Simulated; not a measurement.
# Sn (I4_1/amd): ballistic conductance, part 2 of 2

Is Sn (I4_1/amd) a good ballistic conductor along one low-index direction?

unnamed code; plane-wave DFT, PBE, fully relativistic PAW files, spin-orbit coupling; ballistic transport by layer matching (Landauer), zero bias.

So far. Step 2 (Ground state): The pressure of 2.4 GPa shows that this functional would expand the cell, by an amount that the stiffness sets; the lattice is kept as given.

## (3) Current along the normal of (110) (continued)

Slowest decay crystal 0 over k1 and k2. At -0.0180 eV from the Fermi level (the log's summary may quote the solved energy on the other side of it), spin spinor.

Ten even steps from '0' (0.00 × 1e-2) to '9' (2.04 × 1e-2):
```
000000000000000000
000000000000000000
000000000000000000
000000000900700900
000000000000000000
000000000000000000
000000000000000000
000000000000000000
000000000000000000
000000000000000000
000000000000000000
000000000000000000
000000000000000000
000000000000000000
000000000000000000
000000000000000000
000000000000000000
000000000000000000
000000000000000000
000900700900000000
000000000000000000
000000000000000000
000000000000000000
000000000000000000
```
Columns: k1 (b1) from -0.5 to 0.444; rows upwards: k2 (b2) from -0.5 to 0.458.

The program's largest error estimate for it is 7 %, from the k-mesh.

By hand: G/A = G0 N/A = 7.748×10⁻⁵ S × 1.581 / 13.16×10⁻²⁰ m² = 0.931×10¹⁵ S/m², with N the thermal mean of the channels per spin.

## (4) Current along the normal of (110), with changed settings

The run is repeated with changed settings as a check of sensitivity.

This step: plane-wave DFT, PBE, fully relativistic PAW files, spin-orbit coupling; ballistic transport by layer matching (Landauer), zero bias; changed: kpoints.mp_grid.grid = [5, 6, 2], scf.occupations.method = "gaussian", scf.occupations.width = 0.05, scf.mixing.algorithm = "broyden", scf.mixing.beta = 0.5.

input.yaml reads:

```yaml
crystal:
  lattice:
    - [4.4259283195, 0.0, 0.0]
    - [1.1478714776, 2.9737492885, 0.0]
    - [0.0, 0.0, 8.2580004963]
  atoms:
    - { symbol: Sn, position: [0.0, 0.0, 0.0] }
    - { symbol: Sn, position: [0.5, 0.0, 0.25] }
    - { symbol: Sn, position: [0.0, 0.5, 0.5] }
    - { symbol: Sn, position: [0.5, 0.5, 0.75] }
hamiltonian:
  xc: pbe
  pseudopotentials: { kind: paw_fr }
scf:
  occupations: { method: gaussian, width: 0.05 }
  mixing: { algorithm: broyden, beta: 0.5 }
magnetization:
  noncollinear: true
  spin_orbit: true
kpoints:
  mp_grid: { grid: [5, 6, 2] }
output:
  transmission:
    leads: [[0, 0]]
    kmesh: [18, 24]
    e_range: [-0.27, 0.27]
    de: 0.036
```

Started as:

```bash
$ dft run input.yaml --threads 4 --pin off --max-ram 8192MiB --backend cpu --events-out ev --progress --plain --runs-dir out
```

Numbers of over 12 decimals in the logs are rounded to 6 here.

Output:

```text
[...]
Crystal: 4 atoms, lattice volume = 108.689 Å³
Basis set: ecut = 420 eV, 2147 PW (Γ)
Bands: 68, of which v1, the nominal top of the filled ones, is band 56 counted from 1 (55 counted from 0)
Symmetry: 8 space group operations + 8 with time reversal
k-points: 32 of 60
Projection manifold: j_resolved (fully-relativistic pseudo-atomic orbitals)
[...]
SCF iter   1: F=—  HF=-24105.299211 eV  |F-HF|=—  |Δ(HF+E_count)|=         —  Δρ=1.45e-2  dr2=1.85e-1  dr2_m=0.00e0 (ungated)  ethr=3.10e-3  |M|=0.00e0 ∫|m|=0.00e0 μB  |m|>n=0.0e0 m-floor=0.0e0 τ_xc=0.0e0  β_m=0.50  ⟨swp⟩=7.5  Hψ=5305  notcnv=0  defer=12
[...]
spin=Noncollinear: Resta preconditioning applied to the charge; magnetization (m_x, m_y, m_z) channels mix plain (no charge-response kernel on spin).
SCF iter   2: F=—  HF=-24105.280728 eV  |F-HF|=—  |Δ(HF+E_count)|=   1.85e-2  Δρ=8.75e-3  dr2=5.83e-2  dr2_m=0.00e0 (ungated)  ethr=3.31e-4  |M|=0.00e0 ∫|m|=0.00e0 μB  |m|>n=0.0e0 m-floor=0.0e0 τ_xc=0.0e0  β_m=0.50  ⟨swp⟩=3.0  Hψ=2262  notcnv=0  defer=190  κ⁻¹=1.0e0(r=1)
[...]
SCF iter   8: F=-24105.286154 eV  HF=-24105.286155 eV  |F-HF|=2.86e-8  |Δ(HF+E_count)|=   8.41e-7  Δρ=5.63e-6  dr2=1.97e-8  dr2_m=0.00e0 (ungated)  ethr=1.79e-10  |M|=0.00e0 ∫|m|=0.00e0 μB  |m|>n=0.0e0 m-floor=0.0e0 τ_xc=0.0e0  ⟨swp⟩=2.0  Hψ=3495  notcnv=0
SCF 1 converged in 8 iterations: F = -24105.286154 eV  dr2 = 1.97e-8
[...]
transmission: 242 of 2398 steps passed
transmission: 484 of 2398 steps passed
[...]
transmission: 2398 of 2398 steps passed
SCF converged after 8 iterations
Stability not checked: this state was not tested for a lower state beside it, because the mixer in use, unlike msr1, does not test its closes by its own steps (another_mixer; see scf.mixing.algorithm and scf.lower_state_search)
Magnetization: |M| = 0.0000 μB,  M = (+0.0000, +0.0000, +0.0000) μB
Absolute magnetization: 0.0000 μB (∫|m|)
  site 0: m = (+0.0000, +0.0000, +0.0000) μB, |m| = 0.0000 μB  (R = 1.25 Å)
  site 1: m = (+0.0000, +0.0000, +0.0000) μB, |m| = 0.0000 μB  (R = 1.25 Å)
  site 2: m = (+0.0000, +0.0000, +0.0000) μB, |m| = 0.0000 μB  (R = 1.25 Å)
  site 3: m = (+0.0000, +0.0000, +0.0000) μB, |m| = 0.0000 μB  (R = 1.25 Å)
Free energy (F): -24105.286154 eV
[...]
Internal energy: -24105.283173 eV  (E = F + TS)
E sigma→0 (E₀):  -24105.284664 eV
Entropy (-TS):   -0.002982 eV (-0.745 meV/atom)
Fermi energy:    10.879054 eV
[...]
--- Band table (eV; the first three rows and the last of 32) ---
  k-point 0: bands = [... 52 lower, 11.2857, 11.2857, 11.2888, 11.2888, 12.3310, 12.3310, 12.3364, 12.3364, ... 8 higher]
  k-point 1: bands = [... 52 lower, 10.4648, 10.4648, 10.4648, 10.4648, 14.1368, 14.1368, 14.1368, 14.1368, ... 8 higher]
  k-point 2: bands = [... 52 lower, 10.4229, 10.4229, 10.7053, 10.7053, 12.8965, 12.8965, 13.3164, 13.3164, ... 8 higher]
  k-point 31: bands = [... 52 lower, 8.4321, 8.4321, 8.4321, 8.4321, 11.9240, 11.9240, 11.9240, 11.9240, ... 8 higher]
--- Transmission ---
  basis      : 117 plane waves across, 11 finite elements along
  points     : 218, standing for a mesh of 18 x 24
[...]
crystal 0  : Sn4, at the sites [0, 0], period 8.2580 Å: whole cells are its period
[...]
filled         : 172.4 meV over the level at which it is neutral
    channels       : 3.222222e0 of both spins
[...]
slowest decay  : 0.0150 /Å at (0.1111, 0.2917)
```

The job ended after 9.7 min (4 threads of AMD EPYC 9R45, shared host; peak memory 1.4 GiB).

Residual by cycle:

cycle, log10 residual and a bar from the least value:
```
        1       -0.7 ##############################
        2       -1.2 ############################
        3       -2.6 ######################
        4       -3.7 #################
        5       -4.0 ################
        6       -6.1 #######
        7       -6.0 #######
        8       -7.7
```

The run finished with changed settings (kpoints.mp_grid.grid = [5, 6, 2], scf.occupations.method = "gaussian", scf.occupations.width = 0.05, scf.mixing.algorithm = "broyden" and scf.mixing.beta = 0.5); it serves as a test.

The two runs compared:

| quantity | this run | sound run | difference |
| --- | --- | --- | --- |
| free energy (eV) | -24105.29 | -24105.28 | -0.00399 |
| energy at zero smearing (eV) | -24105.28 | -24105.25 | -0.0330 |
| Fermi energy (eV) | 10.879 | 10.696 | 0.183 |
| ballistic conductance of the lead (S/m²) | 9.360e14 | 9.306e14 | 5.4e12 |
| lead conductance per cell (G₀) | 1.5899 | 1.5807 | 0.00917 |

## (5) What came out

```
Sharvin conductance along the normal of (110) : 9.3e14 S/m²
```

In words: Sn (I4_1/amd) conducts ballistically at 0.93×10¹⁵ S/m² along the one direction obtained, near copper's free-electron value, G0 k_F²/4π = 1.14×10¹⁵ S/m² for k_F = 1.36 Å⁻¹. One direction alone gave a result, so the anisotropy and an average ρλ aren't obtained. A ballistic conductance counts channels; it says nothing of how often electrons scatter.

[Logs are printed without paths, hosts, clocks, repeated set-up lines and the standing remarks that a program may print on its own settings, such as how far it seeks lower states.]

[Hosts, paths, dates, database ids (printed as entryN), source tags and the programs' standing remarks are cut or masked in the printed files.]
